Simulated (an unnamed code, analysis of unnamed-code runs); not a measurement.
# F centre in BaF2: optical absorption band against experiment

Aim: the optical absorption band of the F centre in BaF2, to be set beside the measurement. Set-up: PBEsol, 96-site cell, PBEsol lattice, 420 eV, k: the zone centre alone. The model is a cell of 96 host atoms with 1 F taken out. The excitation energy is a difference of total energies with one electron moved up within one spin channel. A local or semilocal functional is the cheapest first rung.

What was measured. Vertical absorption energy: 2.03 eV, by optical absorption (quoted in “Electron-hole and exciton processes in CaF2, SrF2, and BaF2 crystals (Review)”, 2024, P.A. Rodnyi, quoting earlier work (2008)).

Method: plane-wave PAW DFT, PBEsol; relaxation of all atoms of a defect supercell, in the unnamed code.

## (1) The structure

The cell holds 95 atoms: 32 Ba and 63 F. Cell: a = 12.276 Å, b = 12.276 Å, c = 12.276 Å, α = 90.0°, β = 90.0°, γ = 90.0°. It derives from BaF2 (space group Fm-3m). Nearest the centre at fractional (0.375, 0.375, 0.375): Ba15 at 2.66 Å, Ba84 at 2.66 Å, Ba49 at 2.66 Å, Ba26 at 2.66 Å, F19 at 3.07 Å, F7 at 3.07 Å, F6 at 3.07 Å, F8 at 3.07 Å.

The host's primitive cell comes from a first run (plane-wave PAW DFT, PBEsol; relaxation of the host's cell and atoms): vectors of 4.340, 4.340 and 4.340 Å. That is 19.27 Å³ an atom, 3.0 % under the diffraction cell's volume. The supercell is built on it.

## (2) Relaxation, charge 0

Every later number rests on the structure around the defect, so the atoms are relaxed at the host's lattice first.

The input, relax/input.yaml:

```yaml
relax:
  f_tol: 0.02
  max_steps: 80
  escape_saddle: false
crystal:
  lattice:
    - [12.27562132, 0.0, 0.0]
    - [0.0, 12.27562132, 0.0]
    - [0.0, 0.0, 12.27562132]
  atoms:
    - { symbol: Ba, position: [0.0, 0.0, 0.0] }
    - { symbol: Ba, position: [0.0, 0.25, 0.25] }
    - { symbol: Ba, position: [0.25, 0.0, 0.25] }
    - { symbol: Ba, position: [0.25, 0.25, 0.0] }
    - { symbol: F, position: [0.125, 0.125, 0.125] }
    - { symbol: F, position: [0.125, 0.375, 0.375] }
    - { symbol: F, position: [0.375, 0.125, 0.375] }
    - { symbol: F, position: [0.375, 0.375, 0.125] }
    - { symbol: F, position: [0.125, 0.125, 0.375] }
    - { symbol: F, position: [0.125, 0.375, 0.125] }
    - { symbol: F, position: [0.375, 0.125, 0.125] }
[... 3 atom lines left out ...]
    - { symbol: Ba, position: [0.25, 0.25, 0.5] }
    - { symbol: F, position: [0.125, 0.125, 0.625] }
[... 2 atom lines left out ...]
    - { symbol: F, position: [0.375, 0.375, 0.625] }
[... 1 atom line left out ...]
    - { symbol: F, position: [0.125, 0.375, 0.625] }
    - { symbol: F, position: [0.375, 0.125, 0.625] }
    - { symbol: F, position: [0.375, 0.375, 0.875] }
[... 2 atom lines left out ...]
    - { symbol: Ba, position: [0.25, 0.5, 0.25] }
[... 1 atom line left out ...]
    - { symbol: F, position: [0.125, 0.625, 0.125] }
[... 1 atom line left out ...]
    - { symbol: F, position: [0.375, 0.625, 0.375] }
[... 1 atom line left out ...]
    - { symbol: F, position: [0.125, 0.625, 0.375] }
[... 1 atom line left out ...]
    - { symbol: F, position: [0.375, 0.625, 0.125] }
    - { symbol: F, position: [0.375, 0.875, 0.375] }
    - { symbol: Ba, position: [0.0, 0.5, 0.5] }
[... 1 atom line left out ...]
    - { symbol: Ba, position: [0.25, 0.5, 0.75] }
    - { symbol: Ba, position: [0.25, 0.75, 0.5] }
    - { symbol: F, position: [0.125, 0.625, 0.625] }
[... 5 atom lines left out ...]
    - { symbol: F, position: [0.375, 0.625, 0.625] }
[... 2 atom lines left out ...]
    - { symbol: Ba, position: [0.5, 0.25, 0.25] }
[... 2 atom lines left out ...]
    - { symbol: F, position: [0.625, 0.125, 0.125] }
    - { symbol: F, position: [0.625, 0.375, 0.375] }
[... 2 atom lines left out ...]
    - { symbol: F, position: [0.625, 0.125, 0.375] }
    - { symbol: F, position: [0.625, 0.375, 0.125] }
[... 1 atom line left out ...]
    - { symbol: F, position: [0.875, 0.375, 0.375] }
    - { symbol: Ba, position: [0.5, 0.0, 0.5] }
    - { symbol: Ba, position: [0.5, 0.25, 0.75] }
[... 1 atom line left out ...]
    - { symbol: Ba, position: [0.75, 0.25, 0.5] }
    - { symbol: F, position: [0.625, 0.125, 0.625] }
[... 4 atom lines left out ...]
    - { symbol: F, position: [0.625, 0.375, 0.625] }
[... 2 atom lines left out ...]
    - { symbol: Ba, position: [0.5, 0.5, 0.0] }
    - { symbol: Ba, position: [0.5, 0.75, 0.25] }
    - { symbol: Ba, position: [0.75, 0.5, 0.25] }
[... 1 atom line left out ...]
    - { symbol: F, position: [0.625, 0.625, 0.125] }
[... 3 atom lines left out ...]
    - { symbol: F, position: [0.625, 0.625, 0.375] }
[... 3 atom lines left out ...]
    - { symbol: Ba, position: [0.5, 0.5, 0.5] }
[... 3 atom lines left out ...]
    - { symbol: F, position: [0.625, 0.625, 0.625] }
[... 6 atom lines left out ...]
    - { symbol: F, position: [0.875, 0.875, 0.875] }
basis:
  ecutwfc: 420
  xc_grid: 2
hamiltonian:
  xc: pbesol
kpoints:
  mp_grid: { grid: [1, 1, 1] }
magnetization:
  spin_polarized: true
  initial_magnetization: 1
  spin_locking: { lock_magnetization: hard }
scf:
  occupations: { method: fermi_dirac, width: 0.01 }
  max_iter: 120
output:
  forces: true
checkpoint:
  write: "../relax.run"
  compress: false
  write_wavefunctions: true
  write_every: 100000
```

Started as:

```console
> dft run input.yaml --threads 2 --pin off --max-ram 4710MiB --backend cpu --events-out ev --progress --plain --runs-dir out
```

Numbers of over 12 decimals in the logs are rounded to 6 here.

Output:

```text
[... repeated set-up lines and file paths are left out, and long positions are rounded to six places ...]
Engine: dft, aarch64-unknown-linux-gnu
Pseudopotentials: kind: paw
Pseudopotential: Ba, paw, valence charge 10, recommended cutoff 420 eV (normal), Ba.paw
Pseudopotential: F, paw, valence charge 7, recommended cutoff 420 eV (normal), F.paw
Functional definition: PBEsol
  exchange = pbesol_x
  correlation = pbesol_c
Crystal: 95 atoms, lattice volume = 1849.824 Å³
Basis set: ecut = 420 eV, 36137 PW (Γ), exchange–correlation on 180×180×180 points (8 copies of the dense FFT grid, shifted against one another)
Bands: 476, of which v1, the nominal top of the filled ones, is band 381 counted from 1 (380 counted from 0)
Symmetry: 24 space group operations
Space group: P-43m (ITA 215), of the structure as read, at distance tolerance 1.2e-4 Å
Magnetic group: BNS 215.70 (UNI 1572), of the structure as read, at distance tolerance 1.2e-4 Å
k-points: 1
Non-local potential: Ba, projectors of the file, l = 0: 3, l = 1: 2, l = 2: 2, l = 3: 2
Non-local potential: F, projectors of the file, l = 0: 2, l = 1: 2, l = 2: 1
PAW form: soft (Blöchl's): semilocal exchange-correlation on the pseudo side does not see the compensation charge
PAW frozen core: Ba, regenerated for the run's functional, and the local potential with it (the file was generated under x = pbe(κ = 0.804, μ = 0.219515), c = pbe(β = 0.066725))
PAW frozen core: F, regenerated for the run's functional, and the local potential with it (the file was generated under x = pbe(κ = 0.804, μ = 0.219515), c = pbe(β = 0.066725))
PAW one-centre angular grid: Ba, 194 points (default); XC on 64 Gauss nodes
PAW one-centre angular grid: F, 110 points (default); XC on 64 Gauss nodes
Initial density: superposition of atomic densities (chi_scale 0.1, normalization cell, long waves kept (reshape's long-wave potential 0.37 eV rms))
Starting moments: Σ|m| = 1 μB on 95 of 95 sites
Initial wavefunctions: pseudopotential atomic-orbital guess
Functional: x = pbesol(κ = 0.804, μ = 0.123457), c = pbesol(β = 0.046)
SCF iter   1: F=—  HF=-238331.185083 eV  |F-HF|=—  |Δ(HF+E_count)|=         —  Δρ=8.02e-2 (↑8.02e-2 ↓7.94e-2)  dr2=4.19e2  dr2_m=5.50e-2  M=1.000 μB ∫|m|=1.094 μB  β_m=0.30  ethr=3.10e-3  ⟨swp⟩=9.5  Hψ=5584  notcnv=0  defer=124
preconditioner: auto → Resta (q_TF=auto, 2.353 Å⁻¹)  ε∞=4.0  [insulator: Δε(μ)=1.212 eV  Ē_g=13.170 eV  σ=0.010 eV  W_gap=1.00  n_scr=436 (ndim 8)  ℏωp=22.8 eV  f_vac=0.000  D(μ)=0.00/eV (n_scr^D=0)  ε∞_Penn≈4.0]
spin=Collinear: Resta preconditioning applied to the charge; magnetization (m = ρ↑ − ρ↓) channel mixes plain (no charge-response kernel on spin).
SCF iter   2: F=—  HF=-238239.690799 eV  |F-HF|=—  |Δ(HF+E_count)|=    9.15e1  Δρ=1.87e-2 (↑1.87e-2 ↓1.82e-2)  dr2=4.93e1  dr2_m=3.33e-2  M=1.000 μB ∫|m|=1.064 μB  β_m=0.35  ethr=3.10e-3  ⟨swp⟩=4.0  Hψ=2458  notcnv=0  defer=182
SCF iter   3: F=—  HF=-238228.848700 eV  |F-HF|=—  |Δ(HF+E_count)|=    1.08e1  Δρ=1.03e-2 (↑1.03e-2 ↓1.03e-2)  dr2=1.74e1  dr2_m=1.18e-2  M=1.000 μB ∫|m|=1.049 μB  β_m=0.67  ethr=3.10e-3  ⟨swp⟩=3.5  Hψ=1536  notcnv=0  defer=182
SCF iter   4: F=—  HF=-238223.312241 eV  |F-HF|=—  |Δ(HF+E_count)|=    5.54e0  Δρ=3.14e-3 (↑3.13e-3 ↓3.14e-3)  dr2=8.27e-1  dr2_m=7.64e-4  M=1.000 μB ∫|m|=1.053 μB  β_m=0.83  ethr=2.29e-3  ⟨swp⟩=4.5  Hψ=1880  notcnv=0  defer=183
SCF iter   5: F=—  HF=-238223.622608 eV  |F-HF|=—  |Δ(HF+E_count)|=   3.10e-1  Δρ=2.32e-3 (↑2.32e-3 ↓2.29e-3)  dr2=2.80e-1  dr2_m=5.66e-5  M=1.000 μB ∫|m|=1.022 μB  β_m=0.76  ethr=1.09e-4  ⟨swp⟩=4.0  Hψ=1536  notcnv=0  defer=183
SCF iter   6: F=—  HF=-238223.666663 eV  |F-HF|=—  |Δ(HF+E_count)|=   4.41e-2  Δρ=7.84e-4 (↑7.84e-4 ↓7.46e-4)  dr2=3.66e-2  dr2_m=2.48e-5  M=1.000 μB ∫|m|=1.026 μB  β_m=0.76  ethr=3.68e-5  ⟨swp⟩=4.5  Hψ=1652  notcnv=0  defer=182
SCF iter   7: F=—  HF=-238223.712882 eV  |F-HF|=—  |Δ(HF+E_count)|=   4.62e-2  Δρ=1.80e-4 (↑1.75e-4 ↓1.80e-4)  dr2=3.11e-3  dr2_m=3.90e-6  M=1.000 μB ∫|m|=1.022 μB  β_m=0.88  ethr=4.81e-6  ⟨swp⟩=4.5  Hψ=1488  notcnv=0  defer=182
SCF iter   8: F=—  HF=-238223.731263 eV  |F-HF|=—  |Δ(HF+E_count)|=   1.84e-2  Δρ=6.57e-5 (↑6.57e-5 ↓6.46e-5)  dr2=2.40e-4  dr2_m=3.07e-7  M=1.000 μB ∫|m|=1.020 μB  β_m=0.83  ethr=4.08e-7  ⟨swp⟩=4.0  Hψ=1658  notcnv=0  defer=182
SCF iter   9: F=—  HF=-238223.731730 eV  |F-HF|=—  |Δ(HF+E_count)|=   4.67e-4  Δρ=3.53e-5 (↑3.53e-5 ↓3.53e-5)  dr2=5.97e-5  dr2_m=8.19e-8  M=1.000 μB ∫|m|=1.020 μB  β_m=0.75  ethr=3.15e-8  ⟨swp⟩=2.5  Hψ=1477  notcnv=0  defer=182
SCF iter  10: F=-238223.731766 eV  HF=-238223.731764 eV  |F-HF|=1.65e-6  |Δ(HF+E_count)|=   3.46e-5  Δρ=6.69e-6 (↑6.44e-6 ↓6.69e-6)  dr2=2.71e-6  dr2_m=1.04e-8  M=1.000 μB ∫|m|=1.019 μB  ethr=1.31e-9  ⟨swp⟩=2.0  Hψ=3103  notcnv=0
SCF 1 converged in 10 iterations: F = -238223.731766 eV  dr2 = 2.71e-6
  greatest PAW one-centre occupation: 0.956 electrons in one spin orbital (limit 2), on the Ba atom at site 48 (counted from 0), in its partial waves of l = 0
relax step   1: F+E_penalty+E_count = -238223.73176591 eV  Δ(F+E_penalty+E_count) = +0.000e0 eV  max|allowed force component| = 1.653e-1 eV/Å  Δτ_max = 0.0000 Å  (10 SCF iters, dr2 threshold 1.00e-5 eV, accepted)
[... the SCF cycles and remarks between the steps are left out from here to the last step ...]
relax step   2: F+E_penalty+E_count = -238223.49770592 eV  Δ(F+E_penalty+E_count) = +2.341e-1 eV  max|allowed force component| = 4.604e-1 eV/Å  Δτ_max = 0.1932 Å  (10 SCF iters, dr2 threshold 1.71e-6 eV, rejected (line search))
relax step   3: F+E_penalty+E_count = -238223.76097158 eV  Δ(F+E_penalty+E_count) = -2.921e-2 eV  max|allowed force component| = 2.338e-2 eV/Å  Δτ_max = 0.0541 Å  (9 SCF iters, accepted)
SCF iter   1: F=—  HF=-238223.758414 eV  |F-HF|=—  |Δ(HF+E_count)|=         —  Δρ=1.21e-4 (↑1.21e-4 ↓1.19e-4)  dr2=1.75e-3  dr2_m=8.06e-6  M=1.000 μB ∫|m|=1.021 μB  β_m=0.30  ethr=2.47e-6  ⟨swp⟩=6.0  Hψ=2293  notcnv=0  defer=182
SCF iter   2: F=—  HF=-238223.758092 eV  |F-HF|=—  |Δ(HF+E_count)|=   3.21e-4  Δρ=8.03e-5 (↑8.03e-5 ↓7.80e-5)  dr2=8.34e-4  dr2_m=3.32e-6  M=1.000 μB ∫|m|=1.021 μB  β_m=0.61  ethr=2.30e-7  ⟨swp⟩=2.0  Hψ=1648  notcnv=0  defer=182
SCF iter   3: F=—  HF=-238223.757824 eV  |F-HF|=—  |Δ(HF+E_count)|=   2.68e-4  Δρ=1.59e-5 (↑1.49e-5 ↓1.59e-5)  dr2=1.71e-5  dr2_m=9.42e-8  M=1.000 μB ∫|m|=1.020 μB  β_m=0.63  ethr=1.10e-7  ⟨swp⟩=2.5  Hψ=1347  notcnv=0  defer=182
SCF iter   4: F=—  HF=-238223.761689 eV  |F-HF|=—  |Δ(HF+E_count)|=   3.86e-3  Δρ=8.05e-6 (↑7.68e-6 ↓8.05e-6)  dr2=3.92e-6  dr2_m=4.03e-8  M=1.000 μB ∫|m|=1.020 μB  β_m=0.65  ethr=2.25e-9  ⟨swp⟩=2.0  Hψ=1467  notcnv=0  defer=182
SCF iter   5: F=—  HF=-238223.761686 eV  |F-HF|=—  |Δ(HF+E_count)|=   2.21e-6  Δρ=1.46e-6 (↑1.27e-6 ↓1.46e-6)  dr2=2.32e-7  dr2_m=3.69e-9  M=1.000 μB ∫|m|=1.020 μB  β_m=0.77  ethr=5.15e-10  ⟨swp⟩=2.5  Hψ=1515  notcnv=0  defer=182
SCF iter   6: F=-238223.761686 eV  HF=-238223.761686 eV  |F-HF|=1.22e-8  |Δ(HF+E_count)|=   1.79e-8  Δρ=6.04e-7 (↑6.04e-7 ↓5.40e-7)  dr2=3.10e-8  dr2_m=1.08e-10  M=1.000 μB ∫|m|=1.020 μB  ethr=1.31e-11  ⟨swp⟩=3.5  Hψ=2483  notcnv=0
SCF 4 converged in 6 iterations: F = -238223.761686 eV  dr2 = 3.10e-8
relax step   4: F+E_penalty+E_count = -238223.76168644 eV  Δ(F+E_penalty+E_count) = -7.149e-4 eV  max|allowed force component| = 3.407e-3 eV/Å  Δτ_max = 0.0055 Å  (6 SCF iters, accepted)
NSCF: frozen V_eff on 1 k-points
the band table was solved once a step of the walk had ended and its energy, with any forces and stress, was formed, with the checks that follow a solve (3557 applications of the Hamiltonian). They found nothing against the state; [...]
SCF converged after 6 iterations
Stability checked in part: among states of this total moment the steps that led to this state did not find it unstable. No probe was made; neither looks for a lower state of another moment (fixed_total_moment; see scf.lower_state_search)
Magnetization: 1.0000 μB (381.0000 up, 380.0000 down)
Absolute magnetization: 1.0225 μB (∫|ρ↑−ρ↓|, with the PAW one-centre terms)
Spin contamination: 0.0007 ħ² per cell (⟨S²⟩ above its minimum at these occupations)
Per-site moments (μB) at R_I (Å): [(7.135120207461702e-5, 1.095720), (0.000335493, 1.095883), (0.000335493, 1.095883), [... 92 left out ...]
Free energy (F): -238223.761686 eV
Harris-Foulkes:  -238223.761686 eV  (|F-HF|=1.22e-8)
Internal energy: -238223.761686 eV  (E = F + TS)
E sigma→0 (E₀):  -238223.761686 eV
Fermi energy:    9.372423 (↑ 9.587279, ↓ 6.544779) eV
--- Per-component energies (eV) ---
  E_band       = -3113.587639
  E_kinetic    = 18448.536158
  E_local      = -48778.634519  (includes V_loc(G=0)·N_el)
  E_nonlocal   = 6508.810549
  E_hartree    = 18417.145702
  E_xc         = -10355.349102
  E_vxc        = -10806.843002  (∫ρ·V_xc dr)
  E_paw        = -176686.832359  (= ΣΔE_a)
  E_vpaw       = -5319.879915  (= ΣTr[D̂ρ^β])
  E_aug_tail   = 0.127785  (compensation charges beyond the density's cutoff)
  E_ewald      = -45785.085646
  E_core_change = 7.519747  (= ΣΔE_core)
  E_smearing   = -0.000000  (= −TS)
  E_closure    = 0.000000  (closes the sum)
  Σ components = -238223.761686   (vs F -238223.761686, Δ=0.00e0)
--- Forces (eV/Å), atoms counted from 1 ---
  atom   1  Ba    -0.00003530    -0.00003530    -0.00003530
  atom   2  Ba    -0.00098987    -0.00034791    -0.00034791
  [... 3 atoms left out ...]
  atom   6  F     -0.00265508     0.00000000     0.00000000
  atom   7  F      0.00000000    -0.00265508     0.00000000
  atom   8  F      0.00000000     0.00000000    -0.00265508
  [... 6 atoms left out ...]
  atom  15  Ba     0.00147312     0.00147312    -0.00147312
  [... 3 atoms left out ...]
  atom  19  F      0.00000000    -0.00000000     0.00265508
  [... 6 atoms left out ...]
  atom  26  Ba     0.00147312    -0.00147312     0.00147312
  [... 3 atoms left out ...]
  atom  30  F      0.00000000     0.00265508    -0.00000000
  [... 18 atoms left out ...]
  atom  49  Ba    -0.00147312     0.00147312     0.00147312
  [... 3 atoms left out ...]
  atom  53  F      0.00265508    -0.00000000     0.00000000
  [... 30 atoms left out ...]
  atom  84  Ba    -0.00147312    -0.00147312    -0.00147312
  [... 11 atoms left out ...]
  max |Σ_I F_I| component: 1.63e-18 eV/Å
--- Band table (eV) ---
  k-point 0 ↑: bands = ["-19.6381", "-19.4804", "-19.4804", "-19.4804", [... 468 left out ...] "13.2841", "13.2841", "13.2841", "13.2883"]
  k-point 0 ↓: bands = ["-19.6344", "-19.4731", "-19.4731", "-19.4731", [... 468 left out ...] "13.2894", "13.2989", "13.2989", "13.2989"]
--- Relaxed structure (4 steps of the walk, 3 accepted, 0 SCFs on fresh bases) ---
  F+E_penalty+E_count = -238223.76168644 eV   max|allowed force component| = 3.407e-3 eV/Å
  atoms:
    - { symbol: Ba, position: [2.961713669733958e-5, 2.9617136697339586e-5, 2.9617136697339535e-5] }
    - { symbol: Ba, position: [0.000274, 0.250070, 0.250070] }
    [... 3 atoms left out ...]
    - { symbol: F, position: [0.126211, 0.375000, 0.375000] }
    - { symbol: F, position: [0.375000, 0.126211, 0.375000] }
    - { symbol: F, position: [0.375000, 0.375000, 0.126211] }
    [... 6 atoms left out ...]
    - { symbol: Ba, position: [0.247713, 0.247713, 0.502287] }
    [... 3 atoms left out ...]
    - { symbol: F, position: [0.375000, 0.375000, 0.623789] }
    [... 6 atoms left out ...]
    - { symbol: Ba, position: [0.247713, 0.502287, 0.247713] }
    [... 3 atoms left out ...]
    - { symbol: F, position: [0.375000, 0.623789, 0.375000] }
    [... 18 atoms left out ...]
    - { symbol: Ba, position: [0.502287, 0.247713, 0.247713] }
    [... 3 atoms left out ...]
    - { symbol: F, position: [0.623789, 0.375000, 0.375000] }
    [... 30 atoms left out ...]
    - { symbol: Ba, position: [0.502287, 0.502287, 0.502287] }
    [... 11 atoms left out ...]
```

Run time: 8.5 min. Hardware: 2 threads of Arm Neoverse V1, shared host; peak memory 3 GiB.

Step by step:

| step | energy less that of the first step (eV) | largest force component (eV/Å) |
| --- | --- | --- |
| 1 | 0.0000 | 0.1653 |
| 2 | 0.2341 | 0.4604 |
| 3 | -0.0292 | 0.0234 |
| 4 | -0.0299 | 0.0034 |

Relaxation step 2 was tried and not accepted.

Forces are held to the 24 operations that the run works with; a distortion that breaks them can't arise in this run.

The atoms that moved most (Å):

| atom | dx | dy | dz | length |
| --- | --- | --- | --- | --- |
| Ba84 | 0.028 | 0.028 | 0.028 | 0.049 |
| Ba15 | -0.028 | -0.028 | 0.028 | 0.049 |
| Ba49 | 0.028 | -0.028 | -0.028 | 0.049 |
| Ba26 | -0.028 | 0.028 | -0.028 | 0.049 |
| F88 | 0.016 | 0.016 | 0.016 | 0.027 |
| F16 | -0.016 | -0.016 | 0.016 | 0.027 |
| F52 | 0.016 | -0.016 | -0.016 | 0.027 |
| F28 | -0.016 | 0.016 | -0.016 | 0.027 |

Neighbours of the ideal centre at the end:

| atom | distance (Å) |
| --- | --- |
| Ba15 | 2.706 |
| Ba84 | 2.706 |
| Ba49 | 2.706 |
| Ba26 | 2.706 |
| F19 | 3.054 |
| F6 | 3.054 |
| F53 | 3.054 |
| F30 | 3.054 |
| F7 | 3.054 |
| F8 | 3.054 |

Numbers from this step:

- free energy: -238223.7617 eV
- total moment: 1 μB
- integral of the absolute spin density: 1.022 μB
- spin contamination: 6.77e-4

The relaxation ends 0.3 meV an atom lower, with a largest force component of 0.0034 eV/Å.

(Part 1 of 2 ends here.)

[Logs are printed without paths, hosts, clocks, repeated set-up lines and the standing remarks that a program may print on its own settings, such as how far it seeks lower states.]

[Hosts, paths, dates, database ids (printed as entryN), source tags and the programs' standing remarks are cut or masked in the printed files.]

[For some hosts the program warned that the k-mesh of the response run may be too coarse for force constants and the static dielectric constant; such warnings are not shown here.]
